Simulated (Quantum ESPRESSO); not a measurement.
# SrO (Fm-3m): thermal conductivity from displaced supercells, part 2 of 5

How well does the lattice of SrO conduct heat, and how do the transport settings change the answer?

Measurements to reproduce:
- thermal conductivity 12 W/m/K near room temperature (given in “Combining the AFLOW GIBBS and Elastic Libraries to efficiently and robustly screen thermo-mechanical properties of solids”, 2017, arXiv:1611.05714)
- thermal conductivity 12 W/m/K near room temperature (given in “Predicting the lattice thermal conductivity of solids by solving the Boltzmann transport equation: AFLOW - AAPL an automated, accurate and efficient framework”, 2017, arXiv:1611.05481)

Quantum ESPRESSO 7.5; DFT LDA, scalar-relativistic, plane waves, GBRV ultrasoft pseudopotentials.

So far. Step 2 (Probe on a coarse mesh): The start is under -3.8 GPa at this level and looks like an insulator or semiconductor on this mesh.

The database entry behind the starting cell differs from later determinations by our own check (about 0.5 % short), so it need not match the best structure at ambient conditions.

## (3) Relaxation

The vibrations must be taken about the equilibrium of this functional, not about the starting cell, so the structure is relaxed.

The input, relax.in:

```
&CONTROL
  calculation   = 'vc-relax'
  prefix        = 'x'
  outdir        = './tmp'
  pseudo_dir    = './pseudo'
  tprnfor       = .true.
  tstress       = .true.
  forc_conv_thr = 2.0d-05
  etot_conv_thr = 1.0d-07
  nstep         = 40
/
&SYSTEM
  ibrav       = 0
  nat         = 2
  ntyp        = 2
  ecutwfc     = 45.0
  ecutrho     = 270.0
  occupations = 'fixed'
  nbnd        = 10
/
&ELECTRONS
  conv_thr         = 1.0d-11
  mixing_beta      = 0.7
  electron_maxstep = 100
/
&IONS
/
&CELL
  press_conv_thr = 0.1
/
ATOMIC_SPECIES
 Sr     87.6200  Sr.upf
 O      15.9990  O.upf
CELL_PARAMETERS angstrom
     0.000000000    2.566300000    2.566300000
     2.566300000    0.000000000    2.566300000
     2.566300000    2.566300000    0.000000000
ATOMIC_POSITIONS crystal
 Sr     0.500000000   0.500000000   0.500000000
 O      0.000000000   0.000000000   0.000000000
K_POINTS automatic
 8 8 8 0 0 0
```

The run is started by

```bash
$ OMP_NUM_THREADS=1 mpirun -n 8 pw.x -nk 8 -in relax.in > relax.out
```

What it wrote:

```text
[banner, memory and clock lines left out]
Program PWSCF v.7.5

     Message from routine setup:
     using ibrav=0 with symmetry is DISCOURAGED, use correct ibrav instead

     G-vector sticks info

     bravais-lattice index     =            0
     lattice parameter (alat)  =       6.8584  a.u.
     unit-cell volume          =     228.1124 (a.u.)^3
     number of atoms/cell      =            2
     number of atomic types    =            2
     number of electrons       =        16.00
     number of Kohn-Sham states=           10
     kinetic-energy cutoff     =      45.0000  Ry
     charge density cutoff     =     270.0000  Ry
     scf convergence threshold =      1.0E-11
     mixing beta               =       0.7000
     number of iterations used =            8  plain     mixing
     energy convergence thresh.=      1.0E-07
     force convergence thresh. =      2.0E-05
     press convergence thresh. =      1.0E-01
     Exchange-correlation= SLA  PZ   NOGX NOGC
                           (   1   1   0   0   0   0   0)
     nstep                     =           40

     celldm(1)=   6.858376  celldm(2)=   0.000000  celldm(3)=   0.000000
     celldm(4)=   0.000000  celldm(5)=   0.000000  celldm(6)=   0.000000

     crystal axes: (cart. coord. in units of alat)
               a(1) = (   0.000000   0.707107   0.707107 )
               a(2) = (   0.707107   0.000000   0.707107 )
               a(3) = (   0.707107   0.707107   0.000000 )

     reciprocal axes: (cart. coord. in units 2 pi/alat)
               b(1) = ( -0.707107  0.707107  0.707107 )
               b(2) = (  0.707107 -0.707107  0.707107 )
               b(3) = (  0.707107  0.707107 -0.707107 )

     PseudoPot. # 1 for Sr read from file:
     ./pseudo/Sr.upf
     Pseudo is Ultrasoft + core correction, Zval = 10.0
     Using radial grid of  883 points,  6 beta functions with:
                l(1) =   0
                l(2) =   0
                l(3) =   1
                l(4) =   1
                l(5) =   2
                l(6) =   2
     Q(r) pseudized with  6 coefficients,  rinner =    1.400   1.400   1.400
                                                       1.400   1.400

     PseudoPot. # 2 for O  read from file:
     ./pseudo/O.upf
     Pseudo is Ultrasoft + core correction, Zval =  6.0
     Using radial grid of  737 points,  5 beta functions with:
                l(1) =   0
                l(2) =   0
                l(3) =   1
                l(4) =   1
                l(5) =   2
     Q(r) pseudized with  8 coefficients,  rinner =    0.900   0.900   0.900
                                                       0.900   0.900

     atomic species   valence    mass     pseudopotential
     Sr               10.00    87.62000     Sr( 1.00)
     O                 6.00    15.99900     O ( 1.00)

     48 Sym. Ops., with inversion, found

   Cartesian axes

     site n.     atom                  positions (alat units)
         1        Sr     tau(   1) = (   0.7071068   0.7071068   0.7071068  )
         2        O      tau(   2) = (   0.0000000   0.0000000   0.0000000  )

     number of k points=    29
                       cart. coord. in units 2pi/alat
        k(    1) = (   0.0000000   0.0000000   0.0000000), wk =   0.0039062
        k(    2) = (   0.0883883   0.0883883  -0.0883883), wk =   0.0312500
        k(    3) = (   0.1767767   0.1767767  -0.1767767), wk =   0.0312500
        k(    4) = (   0.2651650   0.2651650  -0.2651650), wk =   0.0312500
        k(    5) = (  -0.3535534  -0.3535534   0.3535534), wk =   0.0156250
        k(    6) = (   0.1767767   0.0000000   0.0000000), wk =   0.0234375
        k(    7) = (   0.2651650   0.0883883  -0.0883883), wk =   0.0937500
        k(    8) = (   0.3535534   0.1767767  -0.1767767), wk =   0.0937500
        k(    9) = (  -0.2651650  -0.4419417   0.4419417), wk =   0.0937500
        k(   10) = (  -0.1767767  -0.3535534   0.3535534), wk =   0.0937500
        k(   11) = (  -0.0883883  -0.2651650   0.2651650), wk =   0.0937500
        k(   12) = (   0.0000000  -0.1767767   0.1767767), wk =   0.0468750
        k(   13) = (   0.3535534   0.0000000   0.0000000), wk =   0.0234375
        k(   14) = (   0.4419417   0.0883883  -0.0883883), wk =   0.0937500
        k(   15) = (  -0.1767767  -0.5303301   0.5303301), wk =   0.0937500
        k(   16) = (  -0.0883883  -0.4419417   0.4419417), wk =   0.0937500
[...]
Dense  grid:    16961 G-vectors     FFT dimensions: (  36,  36,  36)

     Smooth grid:     9377 G-vectors     FFT dimensions: (  30,  30,  30)

     Check: negative core charge=   -0.000003

     Initial potential from superposition of free atoms

     starting charge      15.9730, renormalised to      16.0000

     negative rho (up, down):  6.344E-02 0.000E+00
     Starting wfcs are   17 randomized atomic wfcs

     per-process dynamical memory:    23.3 Mb

     Self-consistent Calculation

     iteration #  1     ecut=    45.00 Ry     beta= 0.70
     Davidson diagonalization with overlap
     ethr =  1.00E-02,  avg # of iterations =  2.0

     negative rho (up, down):  6.412E-02 0.000E+00

     total energy              =    -102.38141504 Ry
     estimated scf accuracy    <       0.74443209 Ry

     iteration #  2     ecut=    45.00 Ry     beta= 0.70
     Davidson diagonalization with overlap
     ethr =  4.65E-03,  avg # of iterations =  3.9

     negative rho (up, down):  6.478E-02 0.000E+00

     total energy              =    -102.26376744 Ry
     estimated scf accuracy    <       2.71693133 Ry

     iteration #  3     ecut=    45.00 Ry     beta= 0.70
     Davidson diagonalization with overlap
     ethr =  4.65E-03,  avg # of iterations =  3.1

     negative rho (up, down):  6.862E-02 0.000E+00

     total energy              =    -102.77435294 Ry
     estimated scf accuracy    <       0.01904473 Ry

     iteration #  4     ecut=    45.00 Ry     beta= 0.70
     Davidson diagonalization with overlap
     ethr =  1.19E-04,  avg # of iterations =  3.3

     negative rho (up, down):  6.585E-02 0.000E+00

     total energy              =    -102.76066147 Ry
     estimated scf accuracy    <       0.07315558 Ry

     iteration #  5     ecut=    45.00 Ry     beta= 0.70
     Davidson diagonalization with overlap
     ethr =  1.19E-04,  avg # of iterations =  3.5

     negative rho (up, down):  6.618E-02 0.000E+00

     total energy              =    -102.77319867 Ry
     estimated scf accuracy    <       0.00435897 Ry

     iteration #  6     ecut=    45.00 Ry     beta= 0.70
     Davidson diagonalization with overlap
     ethr =  2.72E-05,  avg # of iterations =  2.2

[...]
./pseudo/O.upf
     Pseudo is Ultrasoft + core correction, Zval =  6.0
     Using radial grid of  737 points,  5 beta functions with:
                l(1) =   0
                l(2) =   0
                l(3) =   1
                l(4) =   1
                l(5) =   2
     Q(r) pseudized with  8 coefficients,  rinner =    0.900   0.900   0.900
[...]
atomic species   valence    mass     pseudopotential
     Sr               10.00    87.62000     Sr( 1.00)
     O                 6.00    15.99900     O ( 1.00)

     48 Sym. Ops., with inversion, found

   Cartesian axes

     site n.     atom                  positions (alat units)
         1        Sr     tau(   1) = (   0.6978730   0.6978730   0.6978730  )
         2        O      tau(   2) = (  -0.0000000   0.0000000   0.0000000  )

     number of k points=    29
                       cart. coord. in units 2pi/alat
[...]
k(   22) = (   0.3582314   0.1791157  -0.0000000), wk =   0.0937500
        k(   23) = (  -0.2686735  -0.4477892   0.6269049), wk =   0.1875000
        k(   24) = (  -0.1791157  -0.3582314   0.5373471), wk =   0.0937500
        k(   25) = (  -0.1791157  -0.5373471   0.7164628), wk =   0.0937500
        k(   26) = (  -0.0895578  -0.4477892   0.6269049), wk =   0.1875000
        k(   27) = (  -0.0000000  -0.3582314   0.5373471), wk =   0.0937500
        k(   28) = (  -0.7164628   0.1791157   0.0000000), wk =   0.0468750
        k(   29) = (  -0.7164628   0.3582314   0.0000000), wk =   0.0234375

     Dense  grid:    16361 G-vectors     FFT dimensions: (  36,  36,  36)

     Smooth grid:     8873 G-vectors     FFT dimensions: (  30,  30,  30)

     Check: negative core charge=   -0.000002

     Initial potential from superposition of free atoms

     starting charge      15.9730, renormalised to      16.0000

[...]
Starting wfcs are   17 randomized atomic wfcs

     per-process dynamical memory:    29.6 Mb

     Self-consistent Calculation

[...]
total energy              =    -102.77510117 Ry
[...]
iteration # 13     ecut=    45.00 Ry     beta= 0.70
     Davidson diagonalization with overlap
     ethr =  4.58E-11,  avg # of iterations =  3.7

[...]
total energy              =    -102.77510117 Ry
     estimated scf accuracy    <          2.6E-10 Ry

     iteration # 14     ecut=    45.00 Ry     beta= 0.70
     Davidson diagonalization with overlap
     ethr =  1.64E-12,  avg # of iterations =  3.2

[...]
total energy              =    -102.77510117 Ry
     estimated scf accuracy    <          5.5E-11 Ry

     iteration # 15     ecut=    45.00 Ry     beta= 0.70
     Davidson diagonalization with overlap
     ethr =  3.41E-13,  avg # of iterations =  3.2

     negative rho (up, down):  6.582E-02 0.000E+00

     total energy              =    -102.77510117 Ry
     estimated scf accuracy    <          1.7E-10 Ry

     iteration # 16     ecut=    45.00 Ry     beta= 0.70
     Davidson diagonalization with overlap
     ethr =  3.41E-13,  avg # of iterations =  2.0

     negative rho (up, down):  6.582E-02 0.000E+00

     total energy              =    -102.77510117 Ry
     estimated scf accuracy    <          5.0E-11 Ry

     iteration # 17     ecut=    45.00 Ry     beta= 0.70
     Davidson diagonalization with overlap
     ethr =  3.11E-13,  avg # of iterations =  2.0

     negative rho (up, down):  6.582E-02 0.000E+00

     total energy              =    -102.77510117 Ry
     estimated scf accuracy    <          3.2E-12 Ry

     iteration # 18     ecut=    45.00 Ry     beta= 0.70
     Davidson diagonalization with overlap
     ethr =  1.00E-13,  avg # of iterations =  1.8

     negative rho (up, down):  6.582E-02 0.000E+00

     total energy              =    -102.77510117 Ry
     estimated scf accuracy    <          1.0E-13 Ry

     iteration # 19     ecut=    45.00 Ry     beta= 0.70
     Davidson diagonalization with overlap
     ethr =  1.00E-13,  avg # of iterations =  1.0

     negative rho (up, down):  6.582E-02 0.000E+00

     total energy              =    -102.77510117 Ry
     estimated scf accuracy    <          9.9E-13 Ry

     iteration # 20     ecut=    45.00 Ry     beta= 0.70
     Davidson diagonalization with overlap
     ethr =  1.00E-13,  avg # of iterations =  1.0

     negative rho (up, down):  6.582E-02 0.000E+00

     End of self-consistent calculation

          k = 0.0000 0.0000 0.0000 (  1139 PWs)   bands (ev):

[...]
k = 0.2687 0.2687-0.2687 (  1125 PWs)   bands (ev):

[...]
k = 0.1791 0.0000-0.0000 (  1126 PWs)   bands (ev):

[...]
k = 0.2687 0.0896-0.0896 (  1120 PWs)   bands (ev):

[...]
k = 0.3582 0.1791-0.1791 (  1119 PWs)   bands (ev):

[...]
k = 0.3582 0.0000-0.0000 (  1118 PWs)   bands (ev):

[...]
k = 0.4478 0.0896-0.0896 (  1116 PWs)   bands (ev):

[...]
k = 0.5373 0.0000-0.0000 (  1102 PWs)   bands (ev):

[...]
k =-0.0896-0.6269 0.6269 (  1117 PWs)   bands (ev):

[...]
k =-0.0000-0.5373 0.5373 (  1135 PWs)   bands (ev):

[...]
k =-0.7165-0.0000 0.0000 (  1106 PWs)   bands (ev):

[...]
k = 0.3582 0.1791-0.0000 (  1115 PWs)   bands (ev):

   -23.6643  -7.7057  -5.7156  -5.5192  -4.6001   6.6028   7.4018   7.8841
    13.1600  14.9086

          k =-0.2687-0.4478 0.6269 (  1118 PWs)   bands (ev):

   -23.6147  -7.9016  -5.8438  -5.6095  -4.5253   6.5359   7.1596   7.6369
    13.7069  15.5054

          k =-0.1791-0.3582 0.5373 (  1118 PWs)   bands (ev):

   -23.5940  -7.9797  -5.8710  -5.6766  -4.4942   6.4906   7.2515   7.3550
    14.5970  14.9500

          k =-0.1791-0.5373 0.7165 (  1105 PWs)   bands (ev):

   -23.5964  -7.5393  -5.9007  -5.8862  -5.0038   7.1524   7.5207   7.8990
    12.4139  15.9126

          k =-0.0896-0.4478 0.6269 (  1119 PWs)   bands (ev):

   -23.5756  -7.5541  -6.1821  -5.9167  -4.8124   6.9840   7.6162   7.6902
    13.2937  15.4585

          k =-0.0000-0.3582 0.5373 (  1120 PWs)   bands (ev):

   -23.5833  -7.7239  -6.1332  -5.7886  -4.6374   6.7206   7.3466   7.7472
    14.3410  14.6217

          k =-0.7165 0.1791 0.0000 (  1122 PWs)   bands (ev):

   -23.5686  -7.1097  -6.4623  -5.9556  -5.1969   7.4959   7.7933   7.9297
    12.1461  16.6842

          k =-0.7165 0.3582 0.0000 (  1124 PWs)   bands (ev):

   -23.5675  -7.3872  -6.2158  -6.2158  -4.7603   6.9428   7.7764   7.7764
    14.1927  14.1927

     highest occupied, lowest unoccupied level (ev):     8.1425   11.2714

!    total energy              =    -102.77510117 Ry
     estimated scf accuracy    <          3.2E-15 Ry

     The total energy is the sum of the following terms:
     one-electron contribution =     -14.53823484 Ry
     hartree contribution      =      16.16383167 Ry
     xc contribution           =     -25.60151182 Ry
     ewald contribution        =     -78.79918618 Ry

     convergence has been achieved in  20 iterations

     negative rho (up, down):  6.582E-02 0.000E+00

     Forces acting on atoms (cartesian axes, Ry/au):

     atom    1 type  1   force =    -0.00000000   -0.00000000    0.00000000
     atom    2 type  2   force =     0.00000000    0.00000000   -0.00000000

     Total force =     0.000000     Total SCF correction =     0.000000

     Computing stress (Cartesian axis) and pressure

     negative rho (up, down):  6.582E-02 0.000E+00
          total   stress  (Ry/bohr**3)                   (kbar)     P=        0.19
   0.00000132   0.00000000   0.00000000            0.19        0.00        0.00
   0.00000000   0.00000132  -0.00000000            0.00        0.19       -0.00
   0.00000000   0.00000000   0.00000132            0.00        0.00        0.19

     XML data file, charge density, pseudopotentials, collected wavefunctions
```

The job ended after 10 s (8 MPI ranks of Arm Neoverse V2, shared host).

Relaxation path:

```csv
step,energy less that of the first step (eV),largest force (eV/Å),volume (Å³)
1,0.0000,0.0000,33.80
2,-0.0116,0.0000,33.16
3,-0.0158,0.0000,32.45
4,-0.0159,0.0000,32.50
5,-0.0159,0.0000,32.50
6,-0.0152,0.0000,32.50
```

| conventional cell, symmetrised | before | after | change |
| --- | --- | --- | --- |
| a (Å) | 5.133 | 5.066 | -1.3 % |
| b (Å) | 5.133 | 5.066 | -1.3 % |
| c (Å) | 5.133 | 5.066 | -1.3 % |
| volume (Å³/atom) | 16.90 | 16.25 | -3.9 % |

The relaxed structure:

```
Sr O
1.0
     0.00000    2.53279    2.53279
     2.53279    0.00000    2.53279
     2.53279    2.53279    0.00000
Sr O
1 1
Cartesian
  2.5328 2.5328 2.5328
  0.0000 0.0000 0.0000
```

This step gave:

* volume per atom: 16.25 Å³
* pressure: 0.019 GPa
* gap on the k-mesh: 3.129 eV

After the last step pw.x solved the final cell once more on a basis chosen for it, which moves the energy without moving the atoms.

(Part 2 of 5 ends here.)

[Logs are printed without paths, hosts, clocks, repeated set-up lines and the standing remarks that a program may print on its own settings, such as how far it seeks lower states.]

[Hosts, paths, dates, database ids (printed as entryN), source tags and the programs' standing remarks are cut or masked in the printed files.]

[A step with changed settings may run another functional than the one named; its input shows which.]

[Of the runs on displaced cells, only some may be shown.]
